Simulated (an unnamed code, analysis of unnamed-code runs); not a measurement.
Computed results, one entry a study. Some values are withheld and marked by numbers in brackets.

SrAl2S4 (Cccm):V_Al (0), patterns of moments. The cell holds 55 atoms: 8 Sr, 15 Al and 32 S. Cell: a = 14.695 Å, b = 11.978 Å, c = 11.937 Å, α = 75.8°, β = 52.2°, γ = 52.0°. It derives from SrAl2S4 (space group Cccm). Nearest the centre at fractional (0.619, 0.381, 0.620): S53 at 1.60 Å, S47 at 1.61 Å, S30 at 2.28 Å, S27 at 2.54 Å, Al14 at 2.96 Å, Al13 at 3.15 Å, Sr4 at 3.64 Å, Sr8 at 3.65 Å. The calculation used plane-wave PAW DFT, PBEsol; single point of a defect supercell from a chosen pattern of moments, total moment held (and 1 further level or step) in the unnamed code and analysis of the unnamed code runs 0.2.0, with cutoff 420 eV, 1×1×1 k-mesh, smearing width 0.01 eV, host energy dense -1155.89 eV/atom, host miss at planned k 0.00465449 eV/atom, planned k 1x1x1 Gamma-centred, pattern (0, 1, 1, 1), neighbours (52, 46, 29, 26), cell from the host's, relaxed in a run of its own in one of its runs. The lowest total moment (PBEsol) is [1]. The next total moment (PBEsol) is [2]. It took 6 runs, 2.3 min in all on 4 threads of Arm Neoverse V1, shared host (the runs of this entry). One k-point samples the zone, so gaps and level spacings can miss the band edges. What this leaves open: sampling at the zone centre alone can move energies of charged and open-shell states by tenths of an eV or more in cells of this size; PBEsol makes the gap too small and tends to spread out bound carriers.

**Question.** What are the withheld values?

[1] lowest total moment (PBEsol) (Sr8Al15S32 (V_Al)): 1 μB. Under PBEsol the 6 starts end in 2 distinct energies; a total of 1 μB lies lowest, 2.217 eV under 3 μB.
[2] next total moment (PBEsol) (Sr8Al15S32 (V_Al)): 3 μB, 2.217 eV higher. Under PBEsol the 6 starts end in 2 distinct energies; a total of 1 μB lies lowest, 2.217 eV under 3 μB.

[Hosts, paths, dates, database ids (printed as entryN), source tags and the programs' standing remarks are cut or masked in the printed files.]
